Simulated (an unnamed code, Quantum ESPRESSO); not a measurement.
# MgS (Niningerite): converging a phonon run, part 2 of 5

Aim: how the phonons of MgS (Niningerite) move with one setting, and at what cost.

Quantum ESPRESSO 7.5; DFT PBE, scalar-relativistic, plane waves, PseudoDojo norm-conserving pseudopotentials.

So far. Step 2 (A probe with smearing): A gap of 2.8 eV opens on this mesh, so the crystal is taken as an insulator; the start stands at 1.2 GPa. Step 4 (Ground state): The cell stands at -0.01 GPa, close enough for phonons. The relaxed cell has a = 5.231 Å (conventional setting).

**5. Linear response at Γ**

At q = 0 one unit cell holds all displacements; symmetry groups them into irreducible representations that are solved one by one. The response to a field gives ε∞ and the Born charges, which polar modes need.

ph.in

```
phonons
&INPUTPH
  prefix = 'x'
  outdir = './tmp'
  fildyn = 'g.dyn'
  tr2_ph = 1.0d-18
  epsil  = .true.
/
0.000000000000 0.000000000000 0.000000000000
```

Command:

```sh
$ OMP_NUM_THREADS=1 mpirun -n 2 ph.x -nk 2 -in ph.in > ph.out
```

Output:

```text
[banners, grids, parts of the stress and lines that vanish by symmetry left out]
[banner, memory and clock lines left out]
Program PHONON v.7.5

     ./tmp/x.save/

     IMPORTANT: XC functional enforced from input :
     Exchange-correlation= PBE
                           (   1   4   3   4   0   0   0)
     Any further DFT definition will be discarded
     Please, verify this is what you really want

     G-vector sticks info

     Reading collected, re-writing distributed wavefunctions in ./tmp/

     Number and degeneracy of irreps per q-point
       N         xq(1)         xq(2)         xq(3)   N irreps
       1   0.000000000   0.000000000   0.000000000       2
        3   3

     Calculation of q =    0.0000000   0.0000000   0.0000000

     phonons

     bravais-lattice index     =            2
     lattice parameter (alat)  =       9.8858  a.u.
     unit-cell volume          =     241.5298 (a.u.)^3
     number of atoms/cell      =            2
     number of atomic types    =            2
     kinetic-energy cut-off    =      84.0000  Ry
     charge density cut-off    =     336.0000  Ry
     convergence threshold     =      1.0E-18
     beta                      =       0.7000
     number of iterations used =            4
     Exchange-correlation= PBE
                           (   1   4   3   4   0   0   0)

     celldm(1)=    9.88576  celldm(2)=    0.00000  celldm(3)=    0.00000
     celldm(4)=    0.00000  celldm(5)=    0.00000  celldm(6)=    0.00000

     crystal axes: (cart. coord. in units of alat)
               a(1) = ( -0.5000  0.0000  0.5000 )
               a(2) = (  0.0000  0.5000  0.5000 )
               a(3) = ( -0.5000  0.5000  0.0000 )

     reciprocal axes: (cart. coord. in units 2 pi/alat)
               b(1) = ( -1.0000 -1.0000  1.0000 )
               b(2) = (  1.0000  1.0000  1.0000 )
               b(3) = ( -1.0000  1.0000 -1.0000 )

     Atoms inside the unit cell:

     Cartesian axes

     site n.  atom      mass           positions (alat units)
        1  Mg     24.3050   tau(    1) = (    0.00000    0.00000    0.00000  )
        2  S      32.0600   tau(    2) = (   -0.50000    0.50000    0.50000  )

     Computing dynamical matrix for
                    q = (   0.0000000   0.0000000   0.0000000 )

     49 Sym.Ops. (with q -> -q+G )

     G cutoff =  831.7639  (  25101 G-vectors)     FFT grid: ( 45, 45, 45)
     number of k points=    29
                       cart. coord. in units 2pi/alat
        k(    1) = (   0.0000000   0.0000000   0.0000000), wk =   0.0039062
        k(    2) = (  -0.1250000   0.1250000  -0.1250000), wk =   0.0312500
        k(    3) = (  -0.2500000   0.2500000  -0.2500000), wk =   0.0312500
        [... further k-points left out ...]

     PseudoPot. # 1 for Mg read from file:
     ./pseudo/Mg.upf
     Pseudo is Norm-conserving, Zval = 10.0
     Using radial grid of 1510 points,  4 beta functions with:
                l(1) =   0
                l(2) =   0
                l(3) =   1
                l(4) =   1

     PseudoPot. # 2 for S  read from file:
     ./pseudo/S.upf
     Pseudo is Norm-conserving + core correction, Zval =  6.0
     Using radial grid of 1148 points,  6 beta functions with:
                l(1) =   0
                l(2) =   0
                l(3) =   1
                l(4) =   1
                l(5) =   2
                l(6) =   2

     Mode symmetry, O_h (m-3m)  point group:

     Electric field:
     Dielectric constant
     Born effective charges as d Force / d E

     Atomic displacements:
     There are    2 irreducible representations

     Representation     1      3 modes -  To be done

     Representation     2      3 modes -  To be done

     Alpha used in Ewald sum =   2.8000

     Electric Fields Calculation

      iter #   1   av.it.:   6.5
      thresh= 1.000E-02 alpha_mix =  0.700 |ddv_scf|^2 =  8.938E-08

      iter #   2   av.it.:  12.4
      thresh= 2.990E-05 alpha_mix =  0.700 |ddv_scf|^2 =  1.189E-08

      iter #   3   av.it.:  12.1
      thresh= 1.090E-05 alpha_mix =  0.700 |ddv_scf|^2 =  2.811E-10

      iter #   4   av.it.:  11.9
      thresh= 1.677E-06 alpha_mix =  0.700 |ddv_scf|^2 =  9.914E-13

      iter #   5   av.it.:  12.4
      thresh= 9.957E-08 alpha_mix =  0.700 |ddv_scf|^2 =  1.168E-14

      iter #   6   av.it.:  12.4
      thresh= 1.081E-08 alpha_mix =  0.700 |ddv_scf|^2 =  1.022E-16

      iter #   7   av.it.:  12.6
      thresh= 1.011E-09 alpha_mix =  0.700 |ddv_scf|^2 =  3.078E-18

      iter #   8   av.it.:  12.7
      thresh= 1.754E-10 alpha_mix =  0.700 |ddv_scf|^2 =  3.798E-20

     End of electric fields calculation

          Dielectric constant in cartesian axis

          (       5.469734369       0.000000000       0.000000000 )
          (       0.000000000       5.469734369      -0.000000000 )
          (       0.000000000      -0.000000000       5.469734369 )

          Effective charges (d Force / dE) in cartesian axis without acoustic sum rule applied (asr)

           atom    1  Mg    Mean Z*:        2.35131
      Ex  (        2.35131       -0.00000       -0.00000 )
      Ey  (       -0.00000        2.35131        0.00000 )
      Ez  (       -0.00000        0.00000        2.35131 )
           atom    2  S     Mean Z*:       -2.36014
      Ex  (       -2.36014        0.00000        0.00000 )
      Ey  (        0.00000       -2.36014        0.00000 )
      Ez  (        0.00000       -0.00000       -2.36014 )

          Effective charges Sum: Mean:       -0.00883
             -0.00883        0.00000       -0.00000
              0.00000       -0.00883        0.00000
              0.00000        0.00000       -0.00883

          Effective charges (d Force / dE) in cartesian axis with asr applied:
           atom    1  Mg    Mean Z*:        2.35573
      E*x (        2.35573       -0.00000       -0.00000 )
      E*y (       -0.00000        2.35573        0.00000 )
      E*z (       -0.00000        0.00000        2.35573 )
           atom    2  S     Mean Z*:       -2.35573
      E*x (       -2.35573        0.00000        0.00000 )
      E*y (        0.00000       -2.35573       -0.00000 )
      E*z (        0.00000       -0.00000       -2.35573 )

     Representation #   1 modes #   1   2   3

     Self-consistent Calculation

      iter #   1   av.it.:   6.8
      thresh= 1.000E-02 alpha_mix =  0.700 |ddv_scf|^2 =  1.161E-07

      iter #   2   av.it.:  12.7
      thresh= 3.407E-05 alpha_mix =  0.700 |ddv_scf|^2 =  1.259E-08

      iter #   3   av.it.:  12.6
      thresh= 1.122E-05 alpha_mix =  0.700 |ddv_scf|^2 =  1.380E-10

      iter #   4   av.it.:  12.4
      thresh= 1.175E-06 alpha_mix =  0.700 |ddv_scf|^2 =  4.618E-13

      iter #   5   av.it.:  12.9
      thresh= 6.796E-08 alpha_mix =  0.700 |ddv_scf|^2 =  9.788E-15

      iter #   6   av.it.:  12.0
      thresh= 9.893E-09 alpha_mix =  0.700 |ddv_scf|^2 =  5.125E-17

[...]
End of self-consistent calculation

     Convergence has been achieved

     Representation #   2 modes #   4   5   6

     Self-consistent Calculation

[...]
iter #   2   av.it.:  13.2
      thresh= 1.245E-04 alpha_mix =  0.700 |ddv_scf|^2 =  3.247E-08

      iter #   3   av.it.:  13.0
      thresh= 1.802E-05 alpha_mix =  0.700 |ddv_scf|^2 =  3.085E-09

      iter #   4   av.it.:  12.8
      thresh= 5.554E-06 alpha_mix =  0.700 |ddv_scf|^2 =  1.106E-10

      iter #   5   av.it.:  12.2
      thresh= 1.052E-06 alpha_mix =  0.700 |ddv_scf|^2 =  4.514E-13

      iter #   6   av.it.:  13.2
      thresh= 6.719E-08 alpha_mix =  0.700 |ddv_scf|^2 =  1.598E-15

      iter #   7   av.it.:  12.6
      thresh= 3.997E-09 alpha_mix =  0.700 |ddv_scf|^2 =  1.307E-16

      iter #   8   av.it.:  12.9
      thresh= 1.143E-09 alpha_mix =  0.700 |ddv_scf|^2 =  3.744E-19

     End of self-consistent calculation

     Convergence has been achieved

     Number of q in the star =    1
     List of q in the star:
          1   0.000000000   0.000000000   0.000000000

          Dielectric constant in cartesian axis

          (       5.469734369       0.000000000       0.000000000 )
          (       0.000000000       5.469734369      -0.000000000 )
          (       0.000000000      -0.000000000       5.469734369 )

          Effective charges (d Force / dE) in cartesian axis without acoustic sum rule applied (asr)

           atom    1  Mg    Mean Z*:        2.35131
      Ex  (        2.35131       -0.00000       -0.00000 )
      Ey  (       -0.00000        2.35131        0.00000 )
      Ez  (       -0.00000        0.00000        2.35131 )
           atom    2  S     Mean Z*:       -2.36014
      Ex  (       -2.36014        0.00000        0.00000 )
      Ey  (        0.00000       -2.36014        0.00000 )
      Ez  (        0.00000       -0.00000       -2.36014 )

          Effective charges Sum: Mean:       -0.00883
             -0.00883        0.00000       -0.00000
              0.00000       -0.00883        0.00000
              0.00000        0.00000       -0.00883

          Effective charges (d Force / dE) in cartesian axis with asr applied:
           atom    1  Mg    Mean Z*:        2.35573
      E*x (        2.35573       -0.00000       -0.00000 )
      E*y (       -0.00000        2.35573        0.00000 )
      E*z (       -0.00000        0.00000        2.35573 )
           atom    2  S     Mean Z*:       -2.35573
      E*x (       -2.35573        0.00000        0.00000 )
      E*y (        0.00000       -2.35573       -0.00000 )
      E*z (        0.00000       -0.00000       -2.35573 )

     Diagonalizing the dynamical matrix

     q = (    0.000000000   0.000000000   0.000000000 )

 **************************************************************************
     freq (    1) =       1.377508 [THz] =      45.948726 [cm-1]
     freq (    2) =       1.377508 [THz] =      45.948726 [cm-1]
     freq (    3) =       1.377508 [THz] =      45.948726 [cm-1]
     freq (    4) =       6.918025 [THz] =     230.760472 [cm-1]
     freq (    5) =       6.918025 [THz] =     230.760472 [cm-1]
     freq (    6) =       6.918025 [THz] =     230.760472 [cm-1]
 **************************************************************************

     Mode symmetry, O_h (m-3m)  point group:

     freq (   1-   3) =         45.9  [cm-1]   --> T_1u G_15  G_4- I
     freq (   4-   6) =        230.8  [cm-1]   --> T_1u G_15  G_4- I
```

Numbers from this step:

| Property | Result |
| --- | --- |
| miss of the charge sum rule | 0.008830 e |
| largest acoustic frequency at the zone centre before the sum rule | 45.95 cm⁻¹ |
| highest optical zone-centre mode (no LO-TO term) | 230.8 cm⁻¹ |
| lowest optical zone-centre mode | 230.8 cm⁻¹ |
| mean high-frequency dielectric constant | 5.470 |
| largest Born charge in size (third of the trace) | 2.360 e |

Born charge (rows field, columns displacement), before the sum rule (e), principal values of the symmetric part by kind of site:

| atom | atoms with these values | low | middle | high | mean |
| --- | --- | --- | --- | --- | --- |
| Mg1 | 1 | 2.35 | 2.35 | 2.35 | 2.35 |
| S2 | 1 | -2.36 | -2.36 | -2.36 | -2.36 |

In full for Mg1:

```
2.35 0.00 0.00
0.00 2.35 0.00
0.00 0.00 2.35
```

High-frequency dielectric tensor:

```
5.47 0.00 0.00
0.00 5.47 0.00
0.00 0.00 5.47
```

The acoustic modes at Γ come out as far as 46.0 cm⁻¹ from zero, where they should vanish, a sizeable error of basis and grid; the Born charges miss their sum rule by 0.0088 e, which is good.

**6. Modes with the sum rule**

A rigid shift of the crystal must cost nothing, but grids and finite bases break this; the acoustic sum rule is imposed before the matrix is diagonalised again. With Born charges the intensities follow, and the static dielectric tensor.

dynmat.in

```
&INPUT
  fildyn = 'g.dyn'
  asr    = 'simple'
  fileig = 'dynmat.eig'
  lperm  = .true.
/
```

Command:

```sh
$ dynmat.x -in dynmat.in > dynmat.out
```

Output:

```text
[banner, memory and clock lines left out]
Program DYNMAT v.7.5

     Reading Dynamical Matrix from file g.dyn
     ...Force constants read
     ...epsilon and Z* read
     A direction for q was not specified:TO-LO splitting will be absent

     Polarizability (A^3 units)
     multiply by 0.401621 for Clausius-Mossotti correction
        12.730517    0.000000    0.000000
         0.000000   12.730517   -0.000000
         0.000000   -0.000000   12.730517

     IR activities are in (D/A)^2/amu units

# mode   [cm-1]    [THz]      IR
    1     -0.00   -0.0000    0.0000
    2      0.00    0.0000    0.0000
    3      0.00    0.0000    0.0000
    4    223.99    6.7150    9.2612
    5    223.99    6.7150    9.2612
    6    223.99    6.7150    9.2612

Electronic dielectric permittivity tensor (relative, adimensional)
         5.469734    0.000000    0.000000
         0.000000    5.469734   -0.000000
         0.000000   -0.000000    5.469734

 ... with zone-center polar mode contributions
        16.469938   -0.000000    0.000000
        -0.000000   16.469938    0.000000
         0.000000    0.000000   16.469938
```

This step gave:

```
highest optical zone-centre mode (no LO-TO term) : 224.0 cm⁻¹
lowest optical zone-centre mode                  : 224.0 cm⁻¹
mean static dielectric constant                  : 16.47
```

Unit eigenvectors of the mass-weighted matrix after the sum rule; no LO-TO term. The modes at Γ (shares of kinetic energy by element, %):

| mode | frequency (cm⁻¹) | symmetry | Mg % | S % |
| --- | --- | --- | --- | --- |
| 1 | 0.0 | acoustic | 43 | 57 |
| 2 | 0.0 | acoustic | 43 | 57 |
| 3 | 0.0 | acoustic | 43 | 57 |
| 4 | 224.0 | T1u | 57 | 43 |
| 5 | 224.0 | T1u | 57 | 43 |
| 6 | 224.0 | T1u | 57 | 43 |

Displacements in mode 5 (224.0 cm⁻¹), the largest set to 1:
```
Mg1  0.00  0.00  1.00
S2   0.00  0.00 -0.76
```

Degenerate modes summed, no LO-TO term. Infrared lines, with heights relative to the strongest:

| position (cm⁻¹) | lines merged | label | IR intensity, relative |
| --- | --- | --- | --- |
| 224 | 3 | T1u | 100 |

Static dielectric tensor (ions relaxed, fixed cell):

```
16.47  0.00  0.00
 0.00 16.47  0.00
 0.00  0.00 16.47
```

The rule also moves an optical mode by 6.8 cm⁻¹.

**7. Modes along a direction of q (1 0 0)**

A longitudinal polar mode sets up a macroscopic field that stiffens it; the term hangs on the direction from which q goes to zero.

dynmat.in

```
&INPUT
  fildyn = 'g.dyn'
  asr    = 'simple'
  fileig = 'dynmat.eig'
  q(1)   = 1.0
  q(2)   = 0.0
  q(3)   = 0.0
/
```

Command:

```sh
$ dynmat.x -in dynmat.in > dynmat.out
```

Output:

```text
[banner, memory and clock lines left out]
Program DYNMAT v.7.5

     Reading Dynamical Matrix from file g.dyn
     ...Force constants read
     ...epsilon and Z* read

     Polarizability (A^3 units)
     multiply by 0.401621 for Clausius-Mossotti correction
        12.730517    0.000000    0.000000
         0.000000   12.730517   -0.000000
         0.000000   -0.000000   12.730517

     IR activities are in (D/A)^2/amu units

# mode   [cm-1]    [THz]      IR
    1     -0.00   -0.0000    0.0000
    2      0.00    0.0000    0.0000
    3      0.00    0.0000    0.0000
    4    223.99    6.7150    9.2612
    5    223.99    6.7150    9.2612
    6    388.68   11.6522    9.2612
```

Read from the output:

```
highest mode moved by the LO-TO term : 388.7 cm⁻¹
```

Zone-centre frequencies as printed; negative means imaginary. Modes:

| mode | frequency (cm⁻¹) |
| --- | --- |
| 1 | 0 |
| 2 | 0 |
| 3 | 0 |
| 4 | 224 |
| 5 | 224 |
| 6 | 388.7 |

The field moves one mode, from 224 to 389 cm⁻¹; the others stay.

**8. Ground state, cutoff 29 Ry**

Energy, stress and frequencies converge at unlike rates, so the cutoff is scanned on the frequencies themselves.

scf.in

```
&CONTROL
  calculation = 'scf'
  prefix      = 'x'
  outdir      = './tmp'
  pseudo_dir  = './pseudo'
  tprnfor     = .true.
  tstress     = .true.
/
&SYSTEM
  ibrav       = 2
  celldm(1)   = 9.88576446
  nat         = 2
  ntyp        = 2
  ecutwfc     = 29.0
  occupations = 'fixed'
  nbnd        = 10
/
&ELECTRONS
  conv_thr         = 1.0d-12
  mixing_beta      = 0.7
  electron_maxstep = 100
/
ATOMIC_SPECIES
 Mg     24.3050  Mg.upf
 S      32.0600  S.upf
ATOMIC_POSITIONS crystal
 Mg     0.000000000   0.000000000   0.000000000
 S      0.500000000   0.500000000   0.500000000
K_POINTS automatic
 8 8 8 0 0 0
```

Command:

```sh
$ OMP_NUM_THREADS=1 mpirun -n 2 pw.x -nk 2 -in scf.in > scf.out
```

Output:

```text
[banners, grids, parts of the stress and lines that vanish by symmetry left out]
[banner, memory and clock lines left out]
Program PWSCF v.7.5

[...]
kinetic-energy cutoff     =      29.0000  Ry
     charge density cutoff     =     116.0000  Ry
     scf convergence threshold =      1.0E-12
[...]
Exchange-correlation= PBE
                           (   1   4   3   4   0   0   0)
[...]
48 Sym. Ops., with inversion, found
[...]
number of k points=    29
[...]
End of self-consistent calculation
[...]
highest occupied, lowest unoccupied level (ev):     6.4522    8.2705
!    total energy              =    -136.55709108 Ry
[...]
convergence has been achieved in   9 iterations
[...]
atom    1 type  1   force =    -0.00000000   -0.00000000    0.00000000
     atom    2 type  2   force =     0.00000000    0.00000000   -0.00000000
     Total force =     0.000000     Total SCF correction =     0.000000
[...]
total   stress  (Ry/bohr**3)                   (kbar)     P=    -5692.21
[...]
XML data file, charge density, pseudopotentials, collected wavefunctions
```

**9. Linear response at Γ, cutoff 29 Ry**

It starts from a fresh copy of the ground state of step 8.

ph.in, as its differences from that of step 5:

```diff
@@ -4,3 +4,3 @@
   outdir = './tmp'
-  fildyn = 'g.dyn'
+  fildyn = 's.dyn'
   tr2_ph = 1.0d-18
```

Command:

```sh
$ OMP_NUM_THREADS=1 mpirun -n 2 ph.x -nk 2 -in ph.in > ph.out
```

Output:

```text
[banners, grids, parts of the stress and lines that vanish by symmetry left out]
[banner, memory and clock lines left out]
Program PHONON v.7.5

[...]
Exchange-correlation= PBE
                           (   1   4   3   4   0   0   0)
[...]
kinetic-energy cut-off    =      29.0000  Ry
     charge density cut-off    =     116.0000  Ry
     convergence threshold     =      1.0E-18
[...]
Exchange-correlation= PBE
                           (   1   4   3   4   0   0   0)
[...]
q = (   0.0000000   0.0000000   0.0000000 )
     49 Sym.Ops. (with q -> -q+G )
     G cutoff =  287.1566  (   5029 G-vectors)     FFT grid: ( 24, 24, 24)
     number of k points=    29
[...]
Mode symmetry, O_h (m-3m)  point group:
[...]
Dielectric constant
[...]
End of electric fields calculation
          Dielectric constant in cartesian axis
          (       5.983720687       0.000000000       0.000000000 )
[...]
Ey  (       -0.00000        3.14448        0.00000 )
      Ez  (       -0.00000        0.00000        3.14448 )
           atom    2  S     Mean Z*:       -2.49065
      Ex  (       -2.49065       -0.00000        0.00000 )
      Ey  (       -0.00000       -2.49065       -0.00000 )
      Ez  (        0.00000       -0.00000       -2.49065 )
          Effective charges Sum: Mean:        0.65383
[...]
Effective charges (d Force / dE) in cartesian axis with asr applied:
           atom    1  Mg    Mean Z*:        2.81757
[...]
atom    2  S     Mean Z*:       -2.81757
[...]
q = (    0.000000000   0.000000000   0.000000000 )
[...]
freq (    1) =       2.002965 [THz] =      66.811711 [cm-1]
     freq (    2) =       2.002965 [THz] =      66.811711 [cm-1]
     freq (    3) =       2.002965 [THz] =      66.811711 [cm-1]
     freq (    4) =       7.996365 [THz] =     266.730021 [cm-1]
     freq (    5) =       7.996365 [THz] =     266.730021 [cm-1]
     freq (    6) =       7.996365 [THz] =     266.730021 [cm-1]
[...]
Mode symmetry, O_h (m-3m)  point group:
     freq (   1-   3) =         66.8  [cm-1]   --> T_1u G_15  G_4- I
     freq (   4-   6) =        266.7  [cm-1]   --> T_1u G_15  G_4- I
```

**10. Self-consistent run for the response, cutoff 42 Ry**

scf.in, as its differences from that of step 8:

```diff
@@ -13,3 +13,3 @@
   ntyp        = 2
-  ecutwfc     = 29.0
+  ecutwfc     = 42.0
   occupations = 'fixed'
```

Command:

```sh
$ OMP_NUM_THREADS=1 mpirun -n 2 pw.x -nk 2 -in scf.in > scf.out
```

Output:

```text
[banners, grids, parts of the stress and lines that vanish by symmetry left out]
[banner, memory and clock lines left out]
Program PWSCF v.7.5

[...]
kinetic-energy cutoff     =      42.0000  Ry
     charge density cutoff     =     168.0000  Ry
     scf convergence threshold =      1.0E-12
[...]
Exchange-correlation= PBE
                           (   1   4   3   4   0   0   0)
[...]
48 Sym. Ops., with inversion, found
[...]
number of k points=    29
[...]
End of self-consistent calculation
[...]
highest occupied, lowest unoccupied level (ev):     6.2629    8.7527
!    total energy              =    -140.11331907 Ry
[...]
convergence has been achieved in  10 iterations
[...]
atom    1 type  1   force =     0.00000000    0.00000000   -0.00000000
     atom    2 type  2   force =     0.00000000   -0.00000000    0.00000000
     Total force =     0.000000     Total SCF correction =     0.000000
[...]
total   stress  (Ry/bohr**3)                   (kbar)     P=    -2137.62
[...]
XML data file, charge density, pseudopotentials, collected wavefunctions
```

(Continued in part 3 of 5.)

[Host names and launcher messages were left out of these logs when they were recorded.]

[Logs are printed without paths, hosts, clocks, repeated set-up lines and the standing remarks that a program may print on its own settings, such as how far it seeks lower states.]

[Hosts, paths, dates, database ids (printed as entryN), source tags and the programs' standing remarks are cut or masked in the printed files.]
